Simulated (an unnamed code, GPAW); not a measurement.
# Optical response of a layer of In2SeS (model structure)

Wanted: the polarisability per area and the absorbance of a In2SeS (model structure) sheet. The cell was made here by substitution or stacking, whether or not such a phase is known. The cell is first relaxed with the unnamed code.

Calculated with GPAW 26.7.0; DFT, PBE, plane-wave PAW (GPAW data sets), scalar-relativistic, RPA, optical limit.

Most raw output is cut from this account.

### 1. Set-up

The cell holds 4 atoms: 2 In, 1 Se and 1 S. Cell: a = 3.943 Å, b = 3.943 Å, c = 34.141 Å, α = 90.0°, β = 90.0°, γ = 120.0°. The Se of the upper face replaced by S in a single layer of InSe. Vacuum lies along c. The height across the vacuum is the one that the program set for its solve, not the one typed.

### 2. Relaxation

Spectra hang on bond lengths, so the cell is first brought to its minimum.

This step: DFT, PBE, plane-wave PAW, default files, scalar-relativistic, relaxation (unnamed code).

Input file input.yaml:

```yaml
crystal:
  lattice:
    - [3.9430565172, 0.0, 0.0]
    - [-1.9715282586, 3.4147871124, 0.0]
    - [0.0, 0.0, 21.30730456]
  atoms:
    - { symbol: In, position: [0.0, 0.0, 0.56387787] }
    - { symbol: In, position: [0.0, 0.0, 0.43612213] }
    - { symbol: Se, position: [0.3333333333, 0.6666666667, 0.37866672] }
    - { symbol: S, position: [0.3333333333, 0.6666666667, 0.62133328] }
  periodic: [true, true, false]
kpoints:
  mp_grid: { grid: [7, 7, 1] }
scf:
  occupations: { method: fermi_dirac, width: 0.05 }
hamiltonian:
  xc: pbe
output:
  forces: true
  stress: true
relax:
  f_tol: 0.02
  max_steps: 50
  cell: {}
```

On the command line:

```sh
dft run input.yaml --threads 1 --pin off --max-ram 4096MiB --backend cpu --events-out ev --progress --plain --runs-dir out
```

The job ended after 62 s (1 thread of Arm Neoverse V1, shared host; peak memory 0.55 GiB).

With the open boundary the program solves in a cell lengthened to 34.1 Å along the normal; volumes below are of that cell.

The steps of the relaxation:

| step | energy less that of the first step (eV) | largest force component (eV/Å) | volume (Å³) |
| --- | --- | --- | --- |
| 1 | 0.0000 | 0.9506 | 459.70 |
| 2 | -0.0615 | 0.7003 | 467.34 |
| 3 | -0.1090 | 0.1487 | 470.42 |
| 4 | -0.1106 | 0.0127 | 472.25 |
| 5 | -0.1107 | 0.0051 | 473.83 |
| 6* | -0.1113 | 0.0050 | 473.83 |

Relaxation steps marked * repeat the geometry before them on a plane-wave basis chosen anew for their cell, so energy and pressure can jump there.

The run keeps the 6 symmetry operations that it works with, so distortions that break them were not tested.

| cell as run | before | after | change |
| --- | --- | --- | --- |
| a (Å) | 3.943 | 4.003 | +1.5 % |
| b (Å) | 3.943 | 4.003 | +1.5 % |

The atoms that moved most (Å, along periodic axes as changes of fractional coordinates times the final cell, across vacuum about the mean position):

| atom | dx | dy | dz | length |
| --- | --- | --- | --- | --- |
| In1 | 0.000 | 0.000 | 0.099 | 0.099 |
| Se3 | 0.000 | 0.000 | -0.098 | 0.098 |

The relaxed structure:

```cif
data_structure
_symmetry_space_group_name_H-M 'P 1'
_symmetry_Int_Tables_number 1
_cell_length_a 4.0032
_cell_length_b 4.0032
_cell_length_c 34.1411
_cell_angle_alpha 90.000
_cell_angle_beta 90.000
_cell_angle_gamma 120.000
_cell_volume 473.83
loop_
_atom_site_label
_atom_site_type_symbol
_atom_site_fract_x
_atom_site_fract_y
_atom_site_fract_z
_atom_site_occupancy
In1 In 0.00000 0.00000 0.35482 1
In2 In 0.00000 0.00000 0.27204 1
Se3 Se 0.33333 0.66667 0.23345 1
S4 S 0.33333 0.66667 0.38789 1
```

The relaxation ends with a largest force component of 0.0050 eV/Å.

### 3. Ground state

The self-consistent density comes first; it also tells whether there is a gap, which decides the occupations and the need for a Drude term.

This step: DFT, PBE, plane-wave PAW (GPAW data sets), scalar-relativistic, ground state (GPAW 26.7.0).

The cell differs from the one that the last finished run ended in (c 34.141 → 21.307 Å).

Input file gs.py:

```python
from ase import Atoms
from ase.dft.bandgap import bandgap
from gpaw import GPAW, PW, FermiDirac

atoms = Atoms(['In', 'In', 'Se', 'S'],
              cell=[[4.003211067677, -0.000000000029, 0.000000000000],
                    [-2.001605533814, 3.466882481334, 0.000000000000],
                    [0.000000000000, 0.000000000000, 21.307304560000]],
              scaled_positions=[[0.000000000000, 0.000000000000, 0.570738207200],
                                [0.000000000000, 0.000000000000, 0.438103152800],
                                [0.333333333333, 0.666666666667, 0.376264429400],
                                [0.333333333333, 0.666666666667, 0.623735570600]],
              pbc=[True, True, False])
atoms.calc = GPAW(mode=PW(450), xc='PBE', kpts={'size': (7, 7, 1), 'gamma': True},
                  occupations=FermiDirac(0.05), maxiter=150, txt='gs.txt')
print('energy (eV)', atoms.get_potential_energy())
print('Fermi level (eV)', atoms.calc.get_fermi_level())
print('valence electrons', atoms.calc.get_number_of_electrons())
print('gap (eV)', bandgap(atoms.calc, output=None)[0])
print('direct gap (eV)', bandgap(atoms.calc, direct=True, output=None)[0])
atoms.calc.write('gs.gpw')
```

On the command line:

```sh
OMP_NUM_THREADS=1 python gs.py
```

Read-outs, printed or worked out from the files:

- energy: -15.15 eV
- Fermi energy: -1.538 eV
- gap on the k-mesh: 1.498 eV
- direct gap on the mesh: 1.579 eV
- electrons: 38

There is a gap, 1.50 eV on this mesh (points off the mesh can give less), so no carriers' term is needed.

### 4. Bands for the response

The response needs many more empty bands than the density does.

This step: DFT, PBE, plane-wave PAW (GPAW data sets), scalar-relativistic, bands at fixed density (GPAW 26.7.0).

Input file nscf.py:

```python
from ase.dft.bandgap import bandgap
from gpaw import GPAW, FermiDirac

calc = GPAW('gs.gpw').fixed_density(kpts={'size': (18, 18, 1), 'gamma': True}, nbands=73, convergence={'bands': 67},
                                    occupations=FermiDirac(0.001), txt='nscf.txt')
print('gap (eV)', bandgap(calc, output=None)[0])
print('direct gap (eV)', bandgap(calc, direct=True, output=None)[0])
print('top band over the Fermi level (eV)', min(calc.get_eigenvalues(kpt=k)[66] for k in range(len(calc.get_ibz_k_points()))) - calc.get_fermi_level())
calc.write('full.gpw', mode='all')
```

On the command line:

```sh
OMP_NUM_THREADS=1 python nscf.py
```

This step gave:

| Quantity | Value |
| --- | --- |
| gap on the k-mesh | 1.496 eV |

### 5. Dielectric function, RPA

Transitions between filled and empty bands, summed over the zone, give the optical response, so mesh, band count and broadening shape it.

The induced potential is part of this response.

This step: DFT, PBE, plane-wave PAW (GPAW data sets), scalar-relativistic, RPA, optical limit (GPAW 26.7.0).

Input file df.py:

```python
from gpaw.response.df import DielectricFunction

df = DielectricFunction('full.gpw', frequencies={'type': 'nonlinear', 'domega0': 0.03, 'omega2': 8},
                        ecut=80,
                        eta=0.1,
                        nbands=67,
                        truncation='2D',
                        txt='df.txt')
for direction in ['x', 'z']:
    df.get_polarizability(xc='RPA', direction=direction, filename=f'df_{direction}.csv')
```

On the command line:

```sh
OMP_NUM_THREADS=1 python df.py
```

Numbers from this step:

- static polarisability along x: 3.810 Å
- strongest absorbance peak: 4.616 eV
- peak absorbance: 18.18 %

The absorbance of the free sheet, E ∥ x has structure finer than the step of the table below, so its rows give means over 0.5 eV, whole bins alone (the curve runs from 0 to 17.6 eV). Peaks (eV: height): 4.61: 18.2, 6.82: 15.7.

Values under the direct gap are tails of Lorentzian lines. Table of absorbance of the free sheet, E ∥ x by photon energy; means over each step:

| photon energy (eV) | absorbance of the free sheet, E ∥ x (%) |
| --- | --- |
| 0.5 | 0.00821 |
| 1.0 | 0.0378 |
| 1.5 | 0.176 |
| 2.0 | 0.970 |
| 2.5 | 1.82 |
| 3.0 | 4.72 |
| 3.5 | 9.48 |
| 4.0 | 14.0 |
| 4.5 | 17.7 |
| 5.0 | 14.2 |
| 5.5 | 12.3 |
| 6.0 | 13.3 |
| 6.5 | 14.2 |
| 7.0 | 12.8 |
| 7.5 | 10.1 |
| 8.0 | 8.89 |
| 8.5 | 7.01 |
| 9.0 | 6.40 |
| 9.5 | 6.69 |
| 10.0 | 7.12 |
| 10.5 | 5.50 |
| 11.0 | 5.12 |
| 11.5 | 4.33 |
| 12.0 | 3.44 |
| 12.5 | 3.05 |
| 13.0 | 2.84 |
| 13.5 | 2.79 |
| 14.0 | 2.53 |
| 14.5 | 2.70 |
| 15.0 | 2.92 |
| 15.5 | 3.10 |
| 16.0 | 3.14 |
| 16.5 | 3.31 |
| 17.0 | 2.89 |

Values under the direct gap are tails of Lorentzian lines. The Im polarisability per area by photon energy; read off at these points:

| photon energy (eV) | E ∥ x (Å) | E ∥ z (Å) |
| --- | --- | --- |
| 0.00 | 0 | 0 |
| 0.50 | 0.0233 | 5.6e-4 |
| 1.00 | 0.0559 | 0.00132 |
| 1.50 | 0.143 | 0.00475 |
| 2.00 | 0.906 | 0.0176 |
| 2.50 | 1.12 | 0.0167 |
| 3.00 | 2.60 | 0.0217 |
| 3.50 | 4.71 | 0.0285 |
| 4.00 | 6.69 | 0.0315 |
| 4.38 | 7.89 | 0.0711 |
| 4.50 | 7.68 | 0.0986 |
| 5.00 | 5.12 | 0.0710 |
| 5.50 | 4.23 | 0.0556 |
| 6.00 | 4.04 | 0.140 |
| 6.18 | 4.50 | 0.187 |
| 6.50 | 3.86 | 0.120 |
| 7.00 | 3.29 | 0.0772 |
| 7.50 | 2.33 | 0.0846 |
| 8.00 | 1.87 | 0.164 |
| 8.50 | 1.30 | 0.193 |
| 9.00 | 1.17 | 0.300 |
| 9.50 | 1.14 | 0.376 |
| 10.00 | 1.27 | 0.265 |
| 10.50 | 0.818 | 0.343 |
| 11.00 | 0.760 | 0.679 |
| 11.50 | 0.637 | 0.682 |
| 12.00 | 0.454 | 0.842 |
| 12.50 | 0.390 | 0.860 |
| 13.00 | 0.340 | 1.29 |
| 13.34 | 0.357 | 1.39 |
| 13.50 | 0.321 | 1.30 |
| 14.00 | 0.282 | 1.16 |
| 14.50 | 0.291 | 0.835 |
| 15.00 | 0.310 | 0.689 |
| 15.50 | 0.325 | 0.582 |
| 16.00 | 0.314 | 0.465 |
| 16.50 | 0.331 | 0.524 |
| 17.00 | 0.270 | 0.484 |
| 17.50 | 0.259 | 0.325 |

Table of Re polarisability per area by photon energy:

| photon energy (eV) | E ∥ x (Å) | E ∥ z (Å) |
| --- | --- | --- |
| 0.0 | 3.81 | 0.540 |
| 0.5 | 3.87 | 0.542 |
| 1.0 | 4.06 | 0.546 |
| 1.5 | 4.49 | 0.557 |
| 2.0 | 4.94 | 0.560 |
| 2.5 | 5.34 | 0.565 |
| 3.0 | 6.03 | 0.572 |
| 3.5 | 6.47 | 0.586 |
| 4.0 | 3.99 | 0.607 |
| 4.5 | 1.39 | 0.638 |
| 5.0 | -1.34 | 0.595 |
| 5.5 | -0.457 | 0.629 |
| 6.0 | 0.0631 | 0.681 |
| 6.5 | -0.751 | 0.587 |
| 7.0 | -2.43 | 0.642 |
| 7.5 | -1.84 | 0.714 |
| 8.0 | -1.61 | 0.751 |
| 8.5 | -1.71 | 0.804 |
| 9.0 | -1.21 | 0.829 |
| 9.5 | -1.11 | 0.727 |
| 10.0 | -1.23 | 0.785 |
| 10.5 | -1.13 | 0.993 |
| 11.0 | -1.15 | 1.00 |
| 11.5 | -1.08 | 0.855 |
| 12.0 | -0.943 | 0.697 |
| 12.5 | -0.830 | 0.892 |
| 13.0 | -0.696 | 0.688 |
| 13.5 | -0.644 | 0.203 |
| 14.0 | -0.576 | -0.0877 |
| 14.5 | -0.466 | -0.188 |
| 15.0 | -0.442 | -0.0964 |
| 15.5 | -0.411 | -0.132 |
| 16.0 | -0.399 | 0.0214 |
| 16.5 | -0.393 | 0.0226 |
| 17.0 | -0.391 | 0.00203 |
| 17.5 | -0.321 | 0.119 |

### 6. Results

| Property | Result |
| --- | --- |
| static polarisability along x | 3.81 Å |
| strongest absorbance peak | 4.62 eV |
| peak absorbance | 18.2 % |

**Reading.** At this level (PBE, RPA) the In2SeS sheet has a static in-plane polarisability of 3.81 Å and absorbs 1.2 % of green light at normal incidence. In the base run the highest peak of the absorbance is 18.2 % of normally incident light, at 4.62 eV (E ∥ x, up to 18 eV). On the mesh the gap is 1.50 eV and the least direct gap 1.58 eV, so on this mesh the band edges lie at different points. Excitons and phonon-assisted transitions are missing; PBE gaps are as a rule too small, which pulls the onset down and the polarisability up. Spin-orbit coupling is left out although heavy atoms are present. The sum runs over mesh points, so small or evenly spaced maxima can still be ripples of the mesh. The curves end at 18 eV, about where the summed bands run out. GPAW gives the polarisability directly, with the Coulomb interaction cut off across the sheet.

[Machine, clock and banner lines and Python warnings are left out of the logs.]

[Logs are printed without paths, hosts, clocks, repeated set-up lines and the standing remarks that a program may print on its own settings, such as how far it seeks lower states.]

[Hosts, paths, dates, database ids (printed as entryN), source tags and the programs' standing remarks are cut or masked in the printed files.]
